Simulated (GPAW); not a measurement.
## A GW run on TiNCl (Pmmn) in GPAW, with inputs changed

What do changed inputs do to GW on TiNCl (Pmmn)?

Main program and level: GPAW 26.7.0; LDA and many-body steps on it, plane waves.

## (1) The structure

It takes space group Pmmn (No. 59, orthorhombic). The conventional cell has a = 3.258 Å, b = 3.937 Å, c = 7.803 Å, α = 90.00°, β = 90.00°, γ = 90.00°. Nearest to Ti lie 4 N at 2.01 Å and 2 Cl at 2.42 Å. N has 4 Ti at 2.01 Å nearest. Nearest to Cl lie 2 Ti at 2.42 Å. Farther neighbours and most contacts between anions are not listed.

As a file:

```xyz
6
Lattice="3.2580 0.0000 0.0000 0.0000 3.9370 0.0000 0.0000 0.0000 7.8030" Properties=species:S:1:pos:R:3 pbc="T T T"
Ti    0.0000    1.9685    0.7803
Ti    1.6290    0.0000    7.0227
N     1.6290    1.9685    7.4128
N     0.0000    0.0000    0.3901
Cl    1.6290    1.9685    2.5750
Cl    0.0000    0.0000    5.2280
```

The cell and positions come from the Crystallography Open Database and are kept as given unless a step says otherwise.

## (2) Base

This step: GPAW 26.7.0; G0W0 on LDA, plane waves, PAW.

Now the one-shot GW correction: screening in the RPA, then the self-energy of the levels asked for.

run.py

```python
import json
import numpy as np
from gpaw.mpi import world
from gpaw.response.g0w0 import G0W0

gw = G0W0('full.gpw',
    filename='gw',
    kpts=[0, 1],
    bands=(22, 26),
    ecut=60,
    nbands=105,
    integrate_gamma='WS',
    ppa=True)
gw.calculate()
res = {mode: {k: v for k, v in r.items() if k != 'sigma_eskwn'}
       for mode, r in gw.all_results.items()}

if world.rank == 0:
    with open('result.json', 'w') as f:
        json.dump(res, f, default=lambda x: x.tolist())
```

Launch:

```
> mpirun -n 8 gpaw python run.py
```

Numbers of over 12 decimals in the logs are rounded to 6 here.

What it wrote:

```text
Using integrator: PointIntegrator
FrequencyGridDescriptor(from 0.000+0.000j to 0.000+27.211j eV, 2 points)
Nonperiodic BCs:  [False False False]
Using integrator: PointIntegrator
FrequencyGridDescriptor(from 0.000+0.000j to 0.000+27.211j eV, 2 points)
Nonperiodic BCs:  [False False False]
  ___  _ _ _
 |   || | | |
 | | || | | |
 |__ ||_____|
 |___|

BZ k-points: Symmetries present (total): 4

  [... matrices ...]
32 k-points: 4 x 4 x 2 Monkhorst-Pack grid + [1/8,1/8,1/4]
18 k-points in the irreducible part of the Brillouin zone
       k-points in crystal coordinates                weights
   0:     0.00000000    0.00000000    0.00000000          1/32
   1:     0.00000000    0.00000000    0.50000000          1/32
   2:     0.00000000    0.25000000    0.00000000          2/32
   3:     0.00000000    0.25000000    0.50000000          2/32
   4:     0.00000000    0.50000000    0.00000000          1/32
   5:     0.00000000    0.50000000    0.50000000          1/32
   6:     0.25000000    0.00000000    0.00000000          2/32
   7:     0.25000000    0.00000000    0.50000000          2/32
   8:     0.25000000    0.25000000    0.00000000          4/32
   9:     0.25000000    0.25000000    0.50000000          4/32
          ...
  17:     0.50000000    0.50000000    0.50000000          1/32

Distributing spins, k-points and bands (1 x 2 x 4) over 8 processes
Number of blocks: 1

Quasi particle states:
k-points (IBZ indices): [0, 1]
Band range: (22, 26)
  [... matrices ...]
Computational parameters:
Plane wave cut-off: 60 eV
Number of bands: 105
Coulomb cutoff: None
Broadening: 0.1 eV

fxc modes: GW
Kernel: RPA
Using Godby-Needs plasmon-pole approximation:
  Fitting energy: i*E0, E0 = 1.000 Hartree
Summing all q:

Calculating screened Coulomb potential
No Coulomb truncation
FrequencyGridDescriptor(from 0.000+0.000j to 0.000+27.211j eV, 2 points)
Removing empty qpoint cache files...

Calculating chi0 body with:
    Ground state adapter containing:
    Number of spins: 1
    Number of kpoints: 32
    Number of irreducible kpoints: 18
    Number of completely occupied states: 24
    Number of partially occupied states: 24
    Occupied states memory: 7.91015625 M / cpu

    Linear response parametrization:
    q_c: [0.0, 0.0, 0.0]
    Number of frequency points: 2
    Planewave cutoff: 60.0
    Number of bands: 105
    Number of planewaves: 101
    Broadening (eta): 1e-06
    comm.size: 8
    kncomm.size: 8
    blockcomm.size: 1

    Memory estimate of potentially large arrays:
        chi0_wGG: 0.311310 M / cpu
Integrating chi0 body.

Symmetries of q_c:
    Direct symmetries (Uq -> q): 4
    Indirect symmetries (TUq -> q): 4
In total 8 allowed symmetries.

  [... matrices ...]
18 groups of equivalent kpoints. 43.75% reduction.

Integral kind: response function
Integrating chi0 head and wings.

Symmetries of q_c:
    Direct symmetries (Uq -> q): 4
    Indirect symmetries (TUq -> q): 4
In total 8 allowed symmetries.

  [... matrices ...]
18 groups of equivalent kpoints. 43.75% reduction.

Integral kind: response function wings

Calculating chi0 body with:
    Ground state adapter containing:
    Number of spins: 1
    Number of kpoints: 32
    Number of irreducible kpoints: 18
    Number of completely occupied states: 24
    Number of partially occupied states: 24
    Occupied states memory: 7.91015625 M / cpu

    Linear response parametrization:
[... the further q-points ...]

Results:
f:      Occupation numbers
eps:     KS-eigenvalues [eV]
vxc:     KS vxc [eV]
exx:     Exact exchange [eV]
sigma:   Self-energies [eV]
dsigma:  Self-energy derivatives
Z:       Renormalization factors
qp:      QP-energies [eV]

k-point 0 (0): (0.000, 0.000, 0.000)                GW
band       f     eps     vxc     exx   sigma  dsigma       Z      qp
                                                                   GW
  22   1.000   3.313 -18.718 -21.320   3.039  -0.291   0.775   3.651
  23   1.000   4.164 -19.729 -21.410   2.868  -0.311   0.763   5.069
  24   0.000   4.696 -20.936 -13.276  -5.069  -0.317   0.759   6.664
  25   0.000   5.796 -21.902 -13.469  -5.673  -0.344   0.744   7.850

k-point 1 (1): (0.000, 0.000, 0.500)                GW
band       f     eps     vxc     exx   sigma  dsigma       Z      qp
                                                                   GW
  22   1.000   3.194 -18.610 -21.183   3.039  -0.293   0.773   3.555
  23   1.000   4.167 -19.732 -21.399   2.855  -0.311   0.763   5.073
  24   0.000   4.697 -20.937 -13.276  -5.070  -0.317   0.759   6.665
  25   0.000   5.785 -21.816 -13.427  -5.642  -0.342   0.745   7.831
```

Elapsed: 48 s, on 8 MPI ranks of Arm Neoverse V1, shared host; peak memory 3 GiB; 6.4 min of CPU time.

This step gave:

```yaml
g0w0_gap_on_the_points_computed: 1.591 eV
least_direct_g0w0_gap_on_the_computed_points: 1.591 eV
z_at_the_valence_top: 0.7629
z_at_the_conduction_bottom: 0.7594
starting_gap_on_the_mesh: 0.5299 eV
k_of_the_valence_top: 0, 0, 0.5
k_of_the_conduction_bottom: 0, 0, 0
```

The gap on the mesh goes from 0.53 eV to 1.59 eV, a correction of +1.06 eV.

## (3) Treatment of q = 0

run.py, as its differences from that of step 2:

```diff
@@ -9,5 +9,5 @@
     bands=(22, 26),
-    ecut=60,
-    nbands=105,
-    integrate_gamma='WS',
+    ecut=80,
+    nbands=162,
+    integrate_gamma='reciprocal',
     ppa=True)
```

Launch:

```
> mpirun -n 8 gpaw python run.py
```

What it wrote:

```text
Using integrator: PointIntegrator
FrequencyGridDescriptor(from 0.000+0.000j to 0.000+27.211j eV, 2 points)
Nonperiodic BCs:  [False False False]
Using integrator: PointIntegrator
FrequencyGridDescriptor(from 0.000+0.000j to 0.000+27.211j eV, 2 points)
Nonperiodic BCs:  [False False False]
  ___  _ _ _
 |   || | | |
 | | || | | |
 |__ ||_____|
 |___|

BZ k-points: Symmetries present (total): 4

  [... matrices ...]
32 k-points: 4 x 4 x 2 Monkhorst-Pack grid + [1/8,1/8,1/4]
18 k-points in the irreducible part of the Brillouin zone
       k-points in crystal coordinates                weights
   0:     0.00000000    0.00000000    0.00000000          1/32
   1:     0.00000000    0.00000000    0.50000000          1/32
   2:     0.00000000    0.25000000    0.00000000          2/32
[...]
9:     0.25000000    0.25000000    0.50000000          4/32
          ...
  17:     0.50000000    0.50000000    0.50000000          1/32

Distributing spins, k-points and bands (1 x 2 x 4) over 8 processes
Number of blocks: 1

Quasi particle states:
k-points (IBZ indices): [0, 1]
Band range: (22, 26)
  [... matrices ...]
Computational parameters:
Plane wave cut-off: 80 eV
Number of bands: 162
Coulomb cutoff: None
Broadening: 0.1 eV

fxc modes: GW
Kernel: RPA
Using Godby-Needs plasmon-pole approximation:
  Fitting energy: i*E0, E0 = 1.000 Hartree
Summing all q:

Calculating screened Coulomb potential
No Coulomb truncation
FrequencyGridDescriptor(from 0.000+0.000j to 0.000+27.211j eV, 2 points)
Removing empty qpoint cache files...

Calculating chi0 body with:
    Ground state adapter containing:
    Number of spins: 1
    Number of kpoints: 32
    Number of irreducible kpoints: 18
    Number of completely occupied states: 24
    Number of partially occupied states: 24
[...]
Number of frequency points: 2
    Planewave cutoff: 80.0
    Number of bands: 162
    Number of planewaves: 171
    Broadening (eta): 1e-06
    comm.size: 8
    kncomm.size: 8
    blockcomm.size: 1

    Memory estimate of potentially large arrays:
        chi0_wGG: 0.892365 M / cpu
Integrating chi0 body.

Symmetries of q_c:
    Direct symmetries (Uq -> q): 4
    Indirect symmetries (TUq -> q): 4
In total 8 allowed symmetries.

  [... matrices ...]
18 groups of equivalent kpoints. 43.75% reduction.

Integral kind: response function
Integrating chi0 head and wings.

Symmetries of q_c:
    Direct symmetries (Uq -> q): 4
    Indirect symmetries (TUq -> q): 4
In total 8 allowed symmetries.

  [... matrices ...]
18 groups of equivalent kpoints. 43.75% reduction.

Integral kind: response function wings

Calculating chi0 body with:
    Ground state adapter containing:
    Number of spins: 1
    Number of kpoints: 32
    Number of irreducible kpoints: 18
    Number of completely occupied states: 24
    Number of partially occupied states: 24
    Occupied states memory: 7.91015625 M / cpu

    Linear response parametrization:
[... the further q-points ...]

Results:
f:      Occupation numbers
eps:     KS-eigenvalues [eV]
vxc:     KS vxc [eV]
exx:     Exact exchange [eV]
sigma:   Self-energies [eV]
dsigma:  Self-energy derivatives
Z:       Renormalization factors
qp:      QP-energies [eV]

k-point 0 (0): (0.000, 0.000, 0.000)                GW
band       f     eps     vxc     exx   sigma  dsigma       Z      qp
                                                                   GW
  22   1.000   3.313 -18.718 -21.320   2.733  -0.293   0.773   3.414
  23   1.000   4.164 -19.729 -21.410   2.525  -0.313   0.762   4.806
  24   0.000   4.696 -20.936 -13.276  -5.283  -0.316   0.760   6.503
[...]
k-point 1 (1): (0.000, 0.000, 0.500)                GW
band       f     eps     vxc     exx   sigma  dsigma       Z      qp
                                                                   GW
[...]
24   0.000   4.697 -20.937 -13.276  -5.283  -0.316   0.760   6.504
  25   0.000   5.785 -21.816 -13.427  -5.831  -0.340   0.746   7.694
```

The job ended after 86 s (8 MPI ranks; peak memory 3.2 GiB; 11 min of CPU time).

This step gave:

- G0W0 gap on the points computed: 1.693 eV
- least direct G0W0 gap on the computed points: 1.693 eV
- Z at the valence top: 0.7616
- Z at the conduction bottom: 0.7599
- starting gap on the mesh: 0.5299 eV
- k of the valence top: 0, 0, 0.5
- k of the conduction bottom: 0, 0, 0

Against G0W0 in GPAW (4×4×2 mesh, 105 bands, screening to 60 eV, Godby-Needs plasmon pole), the gap moves by +0.102 eV.

## (4) No empty band in the sums

run.py, as its differences from that of step 3:

```diff
@@ -10,4 +10,4 @@
     ecut=80,
-    nbands=162,
-    integrate_gamma='reciprocal',
+    nbands=24,
+    integrate_gamma='WS',
     ppa=True)
```

Launch:

```
> mpirun -n 8 gpaw python run.py
```

What it wrote:

```text
Using integrator: PointIntegrator
FrequencyGridDescriptor(from 0.000+0.000j to 0.000+27.211j eV, 2 points)
Nonperiodic BCs:  [False False False]
Using integrator: PointIntegrator
FrequencyGridDescriptor(from 0.000+0.000j to 0.000+27.211j eV, 2 points)
Nonperiodic BCs:  [False False False]
  ___  _ _ _
 |   || | | |
 | | || | | |
 |__ ||_____|
 |___|

BZ k-points: Symmetries present (total): 4

  [... matrices ...]
32 k-points: 4 x 4 x 2 Monkhorst-Pack grid + [1/8,1/8,1/4]
18 k-points in the irreducible part of the Brillouin zone
       k-points in crystal coordinates                weights
   0:     0.00000000    0.00000000    0.00000000          1/32
   1:     0.00000000    0.00000000    0.50000000          1/32
   2:     0.00000000    0.25000000    0.00000000          2/32
[...]
9:     0.25000000    0.25000000    0.50000000          4/32
          ...
  17:     0.50000000    0.50000000    0.50000000          1/32

Distributing spins, k-points and bands (1 x 2 x 4) over 8 processes
Number of blocks: 1

Quasi particle states:
k-points (IBZ indices): [0, 1]
Band range: (22, 26)
  [... matrices ...]
Computational parameters:
Plane wave cut-off: 80 eV
Number of bands: 24
Coulomb cutoff: None
Broadening: 0.1 eV

fxc modes: GW
Kernel: RPA
Using Godby-Needs plasmon-pole approximation:
  Fitting energy: i*E0, E0 = 1.000 Hartree
Summing all q:

Calculating screened Coulomb potential
No Coulomb truncation
FrequencyGridDescriptor(from 0.000+0.000j to 0.000+27.211j eV, 2 points)
Removing empty qpoint cache files...

Calculating chi0 body with:
    Ground state adapter containing:
    Number of spins: 1
    Number of kpoints: 32
    Number of irreducible kpoints: 18
    Number of completely occupied states: 24
    Number of partially occupied states: 24
[...]
Number of frequency points: 2
    Planewave cutoff: 80.0
    Number of bands: 24
    Number of planewaves: 171
    Broadening (eta): 1e-06
    comm.size: 8
    kncomm.size: 8
    blockcomm.size: 1

    Memory estimate of potentially large arrays:
        chi0_wGG: 0.892365 M / cpu
Integrating chi0 body.

Symmetries of q_c:
    Direct symmetries (Uq -> q): 4
    Indirect symmetries (TUq -> q): 4
In total 8 allowed symmetries.

  [... matrices ...]
18 groups of equivalent kpoints. 43.75% reduction.

Integral kind: response function
Integrating chi0 head and wings.

Symmetries of q_c:
    Direct symmetries (Uq -> q): 4
    Indirect symmetries (TUq -> q): 4
In total 8 allowed symmetries.

  [... matrices ...]
18 groups of equivalent kpoints. 43.75% reduction.

Integral kind: response function wings

Calculating chi0 body with:
    Ground state adapter containing:
    Number of spins: 1
    Number of kpoints: 32
    Number of irreducible kpoints: 18
    Number of completely occupied states: 24
    Number of partially occupied states: 24
    Occupied states memory: 7.91015625 M / cpu

    Linear response parametrization:
[... the further q-points ...]

Results:
f:      Occupation numbers
eps:     KS-eigenvalues [eV]
vxc:     KS vxc [eV]
exx:     Exact exchange [eV]
sigma:   Self-energies [eV]
dsigma:  Self-energy derivatives
Z:       Renormalization factors
qp:      QP-energies [eV]

k-point 0 (0): (0.000, 0.000, 0.000)                GW
band       f     eps     vxc     exx   sigma  dsigma       Z      qp
                                                                   GW
  22   1.000   3.313 -18.718 -21.320     nan     nan     nan     nan
  23   1.000   4.164 -19.729 -21.410     nan     nan     nan     nan
  24   0.000   4.696 -20.936 -13.276     nan     nan     nan     nan
[...]
k-point 1 (1): (0.000, 0.000, 0.500)                GW
band       f     eps     vxc     exx   sigma  dsigma       Z      qp
                                                                   GW
[...]
24   0.000   4.697 -20.937 -13.276     nan     nan     nan     nan
  25   0.000   5.785 -21.816 -13.427     nan     nan     nan     nan
```

Run time: 15 s. Hardware: 8 MPI ranks; peak memory 3.5 GiB.

The run ended normally, though the input holds a fault or crude settings.

The fault put into this input: no empty band in the sums.

## (5) The runs together

Times are wall times on 8 MPI ranks of Arm Neoverse V1, shared host, good to a factor of about two.

```
               run   mesh  bands  screening cutoff (eV)  DFT gap (eV)  gap on the mesh (eV)  direct (eV)  time
              base  4×4×2    105                     60         0.530                 1.591        1.591  48 s
treatment of q = 0  4×4×2    162                     80         0.530                 1.693        1.693  86 s
```

## (6) Outcome

```
base               : 1.591 eV
treatment of q = 0 : 1.693 eV
known limits       : not at the basis limit; coarse k mesh
```

What this shows: Treatment of q = 0: +0.102 eV against base (keys changed: ecut_chi, nbands and integrate_gamma; the shift is their joint effect). Bands and cutoff are finite, so the gap is not at the basis limit. The miss can reach some tenths of an eV and take either sign; the mesh is an error of its own. These stock PAW sets were not made for GW. In the G0W0 runs levels were corrected at 2 k points alone, so a gap called «on the mesh» is the least over those, and an edge elsewhere would be missed. The 4×4×2 mesh is coarse for this cell, which bears on the long-range parts of exchange and screening.

[Paths, hosts, dates, memory and timing lines, banners, echoed tables and standing remarks are left out of the program output.]

[Logs are printed without paths, hosts, clocks, repeated set-up lines and the standing remarks that a program may print on its own settings, such as how far it seeks lower states.]

[Runs of the session that timed out or met a known fault of the program may be left out.]

[Hosts, paths, dates, database ids (printed as entryN), source tags and the programs' standing remarks are cut or masked in the printed files.]
